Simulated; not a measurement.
# SiC (F-43m): N_C, q = −1, part 2 of 2

How does the lattice of SiC (F-43m) respond to N_C at charge −1, and which states lie at the filling edge? The model is a cell of 54 host atoms with 1 C taken out and 1 N put in.

Plane-wave PAW DFT, r2SCAN; relaxation and single points of a defect supercell at fixed charge in a uniform background.

So far: Starting point; Geometry, r2SCAN.

## Step 3: Single point

Level of this step: plane-wave PAW DFT, r2SCAN; single point of a charged defect supercell on the structure relaxed with r2SCAN; PAW set soft_1.

This run also reports how far each state near the gap is spread.

Input file qm1.point/input.yaml:

```yaml
crystal:
  checkpoint: "../qm1.relax.run"
  host: checkpoint
total_charge: -1
basis:
  ecutwfc: 500
  xc_grid: 2
hamiltonian:
  xc: r2scan
  pseudopotentials: { kind: paw, paw: { folder: soft_1 } }
kpoints:
  mp_grid: { grid: [2, 2, 2], shift: [0.5, 0.5, 0.5] }
scf:
  occupations: { method: fixed }
  max_iter: 60
output:
  forces: true
  eigenvalues: true
  charged_corrections:
    epsilon: 7.06
    static_epsilon: 10.43
    defect_position: [0.416667, 0.416667, 0.416667]
  eigenstates: { localisation: true }
  populations: true
  band_densities: [{ bands: [v1, v1] }, { bands: [c1, c1] }]
  write_density: true
  write_potential: true
  volumetric_format: npy
checkpoint:
  read: "../qm1.relax.run"
  write: "../qm1.point.run"
  compress: false
  write_wavefunctions: false
  write_every: 100000
```

Started as:

```sh
$ dft run input.yaml --threads 4 --pin off --max-ram 7536MiB --backend cpu --events-out ev --progress --plain --runs-dir out
```

Numbers of over 12 decimals in the logs are rounded to 6 here.

The program printed:

```text
[...]
crystal.checkpoint: the structure is that of <dir>, a `relax` run, at its step 5: its result, under r2scan at a charge of -1 e; 54 atoms read, 0 with a starting moment; crystal.structure_sha256 for this input is
[...]
Crystal: 54 atoms, lattice volume = 558.142 Å³
Basis set: ecut = 500 eV, 14163 PW (Γ), exchange–correlation on 144×144×144 points (8 copies of the dense FFT grid, shifted against one another)
Bands: 163, of which v1, the nominal top of the filled ones, is band 109 counted from 1 (108 counted from 0)
Symmetry: 1 space group operations
[...]
k-points: 4 of 8 (time reversal used)
[...]
SCF iter   1: F=—  HF=-24187.776819 eV  |F-HF|=—  |Δ(HF+E_count)|=         —  Δρ=4.96e-7  dr2=1.25e-9  dr2_τ=4.07e-10  ethr=1.82e-12  ⟨swp⟩=3.0  Hψ=1527  notcnv=0
[...]
SCF iter   2: F=-24187.776819 eV  HF=-24187.776819 eV  |F-HF|=3.09e-10  |Δ(HF+E_count)|=  4.87e-10  Δρ=3.05e-7  dr2=4.62e-10  dr2_τ=9.07e-12  ethr=1.00e-12  ⟨swp⟩=7.0  Hψ=2886  notcnv=0
SCF 1 converged in 2 iterations: F = -24187.776819 eV  dr2 = 4.62e-10
[...]
SCF converged after 2 iterations
Free energy (F): -24187.776819 eV
[...]
Internal energy: -24187.776819 eV  (E = F + TS)
E sigma→0 (E₀):  -24187.776819 eV
Fermi energy:    11.932248 eV
[...]
--- Forces (eV/Å), atoms counted from 1 ---
  atom   1  Si    -0.00498099     0.00223864     0.00580707
  atom   2  C      0.00179346     0.00270396    -0.00332480
  [... 13 atoms left out ...]
  atom  16  C     -0.00151348    -0.00070677     0.00426960
  [... 9 atoms left out ...]
  atom  26  C     -0.00286457     0.00264665    -0.00093980
  atom  27  Si    -0.00426967     0.00126033    -0.00310899
  atom  28  N     -0.00283321     0.00991592    -0.00162765
  atom  29  Si    -0.01034005     0.00151385     0.00282283
  [... 2 atoms left out ...]
  atom  32  C      0.00557639     0.00133633    -0.00598026
  atom  33  Si     0.00280760    -0.01547476     0.00880619
  atom  34  C      0.00295938     0.00372350     0.00265582
  [... 9 atoms left out ...]
  atom  44  C      0.00266616     0.00168797     0.00045490
  atom  45  Si     0.00339858    -0.00770665    -0.00814758
  [... 9 atoms left out ...]
  max |Σ_I F_I| component: 5.83e-3 eV/Å
--- Charged-cell corrections in eV (Makov–Payne, q = -1.000 e, ε = 7.060 of the electrons, 10.430 with the ions) ---
[...]
E_corr1          = +0.357746  (monopole, q²α_M/2εL)
  F Makov-Payne    = n/a  (the rows are of the electrons' constant alone; dft place-levels tells what screens the charge)
[...]
--- Band table (eV) ---
[...]
[... further k-points left out ...]
--- Löwdin populations: 54 sites ---
  site symbol       q [e]
     0     Si      2.9730
     1      C      4.9884
  [... 13 atoms left out ...]
    15      C      4.9780
  [... 9 atoms left out ...]
    25      C      4.9805
    26     Si      2.9355
    27      N      5.8449
    28     Si      2.9375
  [... 2 atoms left out ...]
    31      C      4.9780
    32     Si      2.9373
    33      C      4.9818
  [... 9 atoms left out ...]
    43      C      4.9781
    44     Si      2.9376
  [... 9 atoms left out ...]
  spilling = 0.011226 (of n_electrons = 218.000000)
--- Band densities, each state counted as filled ---
  window                                       electrons  max residual (eV)  cut levels
  bands: [v1, v1]                               2.000000             3.3e-9           0
  bands: [c1, c1]                               2.000000             2.3e-5           1
```

It took 27 s on 4 threads of Intel Xeon Platinum 8259CL at 2.50GHz (Skylake/Cascade Lake), shared host; peak memory 2.4 GiB.

From eigenstates.tsv, first k-point; energies on the run's zero. The participation number counts the atoms that a state is spread over, of 54; bands count from 0.

| spin | band | energy (eV) | occupation | participation | largest share on | share |
| --- | --- | --- | --- | --- | --- | --- |
| both | 103 | 8.568 | 2.00 | 36.3 | C2 | 0.05 |
| both | 104 | 8.674 | 2.00 | 39.7 | C14 | 0.04 |
| both | 105 | 8.675 | 2.00 | 39.7 | C6 | 0.04 |
| both | 106 | 9.200 | 2.00 | 37.4 | C50 | 0.04 |
| both | 107 | 9.201 | 2.00 | 37.4 | C42 | 0.04 |
| both | 108 | 11.932 | 2.00 | 42.9 | Si45 | 0.05 |
| both | 109 | 12.189 | 0.00 | 50.1 | Si45 | 0.03 |
| both | 110 | 12.189 | 0.00 | 50.1 | Si33 | 0.03 |
| both | 111 | 12.781 | 0.00 | 46.8 | Si29 | 0.04 |
| both | 112 | 12.943 | 0.00 | 51.5 | Si45 | 0.03 |
| both | 113 | 12.943 | 0.00 | 51.6 | Si33 | 0.03 |

Under r2SCAN at the first k-point of a 2×2×2 shifted mesh, the highest filled state is spread over 43 of 54 atoms, and the lowest empty one, 0.26 eV above it, is spread over 50 of 54 atoms.

Valence electrons by atom (Löwdin), nearest atoms first, with the excess over far atoms of the same element, which can also hold differences between inequivalent host sites (the log counts sites from 0):

```csv
atom,distance from the centre (Å),electrons,excess
N28,0.01,5.845,-
Si33,1.91,2.937,-0.037
Si45,1.92,2.938,-0.037
Si29,1.92,2.938,-0.037
Si27,1.92,2.936,-0.039
C32,3.06,4.978,-0.007
C16,3.06,4.978,-0.007
C34,3.07,4.982,-0.004
```

Smooth density of the highest filled band in the ac plane at fractional y = 0.417, through the centre, with atoms of C and N within 0.45 Å of it.

Ten steps, logarithmic in the rise over the least value, from '0' (0.05 × 1e-2 Å⁻³) to '9' (3.48 × 1e-2 Å⁻³), each cell a mean:
```
64212345655432456642134567
64101234554321245541023566
53112332344322233331123455
55333332356532112333222234
56653333357752101355532112
45654333356663100355652101
34444222235554332245553233
53333345433333455433443455
64113466654212466641122456
64103456654322356641012356
44112445432222234431011234
44312332245312222333322112
55542331378851221245643223
66653342379983232245764334
56654344358985244345665455
55543345535664356434554455
53123345653112466532332356
52013444554323466532332345
42013444333333455432333334
44322333333333334333333222
45542221344431111235542101
45554100356553111245652001
45554322357654344345664333
54444445556654456543455566
```
Columns run along a (9.2 Å), rows up along c (9.2 Å). Atoms in or near the plane, at fractional coordinates: C at (0.08, 0.08), C at (0.08, 0.42), C at (0.08, 0.75), C at (0.42, 0.08), N at (0.42, 0.42), C at (0.42, 0.75), C at (0.75, 0.08), C at (0.75, 0.42), C at (0.75, 0.75).

Smooth density of the lowest empty band in the ac plane at fractional y = 0.417, through the centre, with atoms of C and N within 0.45 Å of it.

Ten steps, logarithmic in the rise over the least value, from '_' (0.07 × 1e-2 Å⁻³) to '@' (3.83 × 1e-2 Å⁻³), each cell a mean:
```
**==::..__..==++******++==----++****==----------++**
++==--..____..==++****++==--..::--====------::..::==
====::::::::::::==++++====--::..__..::::------::..--
++++--::::------++****==--::::....----::::::----::--
++**++--::--====++####**--::::::::==++++==::::------
++****++==--====++**##**==::::--::==++**++==::------
==++****++======--==**++==::--====--==++**++::::====
++==++++====++++++====++==::--++**++====++==::::==++
**++==------==******++++==::::==****++--::--....==**
**++==::::----++******++==--..::++**++--::::....--++
++++--::::--::::--==++++++==--..::--==--::::::::::--
++++==..::----..::==++========--::::::::..::--------
****++--::====::==##%%##==--++++==========----======
**##**++==++++====%%@@@@##==++++++++++****++==++++++
**##**++++++****++**@@@@%%++==****++++**####++++****
++++========**##**++++##**==--****++==++****++++****
++==::::::::==**####++----..::++****======++====++**
++==::--------==**##**++--::::==++++========--::--++
==--::----==--::--++++++==------==========----..__::
--==::::--==----::==++==--::::::--======------::____
==++==::..----::--==++++--..::::--==++++==::::::__..
==****==::::--::--++****++--------==****++==::::::::
==++**++==------==++####**++==++++==++******========
++========--==++++++**##**++++****++====++++====++**
```
Columns run along a (9.2 Å), rows up along c (9.2 Å). Atoms in or near the plane, at fractional coordinates: C at (0.08, 0.08), C at (0.08, 0.42), C at (0.08, 0.75), C at (0.42, 0.08), N at (0.42, 0.42), C at (0.42, 0.75), C at (0.75, 0.08), C at (0.75, 0.42), C at (0.75, 0.75).

Valence density in the ac plane at fractional y = 0.417, through the centre, with atoms of C and N within 0.45 Å of it. It is the smooth field of the valence electrons, not physical close to the nuclei.

Ten even steps from '_' (0.1 e/Å³) to '@' (3.3 e/Å³), each cell a mean:
```
__..........________..........________..........____
____________________________________________________
....____________......____________......__________..
::::..__________..::::..__________::::::..________..
--====::________..--==--..________::====::..______..
--======::______..--====--..______::======::..____..
::======--..____..::======::..____..--======::..__..
..::----::::..____..::----::..____....::--::::..____
__............______..........________..........____
____________________________________________________
....____________......____________......__________..
::::..__________..----..__________::::::..________..
--====::________::++##++::________::====::..______..
::======::______..++@@@@++..______::======::..____..
::--====--..____..--##@@##--..____..--====--::..__..
..::::--::....____..::====::..____..::::--::::..____
__............________......________............____
____________________________________________________
....____________......____________......__________..
::::..__________..::::..__________::::::..________..
--====::________..--==--..________::====::..______..
--======::______..--====--..______::======::..____..
::======--..____..::======::..____..--======::..__..
..::----::....____..::----::....__....::--::::..____
```
Columns run along a (9.2 Å), rows up along c (9.2 Å). Atoms in or near the plane, at fractional coordinates: C at (0.08, 0.08), C at (0.08, 0.42), C at (0.08, 0.75), C at (0.42, 0.08), N at (0.42, 0.42), C at (0.42, 0.75), C at (0.75, 0.08), C at (0.75, 0.42), C at (0.75, 0.75).

From the caveats of place-levels on the r2SCAN run of this state at a 2×2×2 shifted mesh, each cut to its opening words:

- charge −1: it parts from the run at its places by a charge that spreads by about 2.7 Å along one vector (1.3 Å or more is wide), by its potential at epsilon 7.06, taken [...]
- charge −1: a band-filling correction moves a carrier to the host's band edge, which changes its energy by -0.906 eV
- charge −1: its alignment with the host at atomic sites is doubtful: the mean over the far sites moves by -0.1500 eV from their farther parts to their nearer, more than [...]

## Step 4: Outcome

```json
{"charge": "−1", "total moment": "none, the run has no spin polarisation", "energy gained in the first finished relaxation of this state as set up": "1.90 eV, from the randomly displaced start", "largest displacement from the ideal sites": "0.04 Å", "neighbours of N28": "Si 1.92, Si 1.92, Si 1.92, Si 1.92, C 3.07, C 3.07, C 3.07, C 3.07, C 3.07, C 3.07, C 3.07, C 3.07, C 3.07, C 3.07 Å", "move of N28 off its site": "0.00 Å", "highest filled state at the first k-point": "spread over 43 of 54 atoms", "lowest empty state at the first k-point": "0.26 eV above it, spread over 50 of 54 atoms"}
```

What this shows: At charge −1 the cell relaxes by 1.90 eV from its start (a figure that depends in part on that start) in its first finished relaxation; after the last one (r2SCAN) atoms stand up to 0.04 Å from the ideal sites; at the first k-point the highest filled state is spread over 43 of 54 atoms and the lowest empty one lies 0.26 eV above it. place-levels (r2SCAN) holds charge −1 at 0 μB (lowest) and 2 μB (0.83 eV over the lowest), and puts (0/−1) at 1.74 eV (with band filling) (no change of the lowest state) above the valence top, with a gap of 1.71 eV. The energy fell by 1.900 eV from the randomly displaced start; against the sites as typed, Si27 ends farthest off, by 0.04 Å, once the mean shift is taken out. Against a neutral run at the same places, place-levels reads the difference in charge as wide (2.72 Å where it is widest against the cell, wide from 1.31 Å); the carrier so read can be that of either run. Under r2SCAN at a 2×2×2 shifted mesh, the place-levels run that reads this state adds a band-filling term of -0.91 eV, which it does where it finds carriers beyond a band edge of the host. Limits: r2SCAN makes the gap too small and tends to spread out bound carriers.

[Logs are printed without paths, hosts, clocks, repeated set-up lines and the standing remarks that a program may print on its own settings, such as how far it seeks lower states.]

[Hosts, paths, dates, database ids (printed as entryN), source tags and the programs' standing remarks are cut or masked in the printed files.]

[A defect's name tells the site on which it was built; relaxed atoms can leave that site.]

[For some hosts the program warned that the k-mesh of the response run may be too coarse for force constants and the static dielectric constant; such warnings are not shown here.]
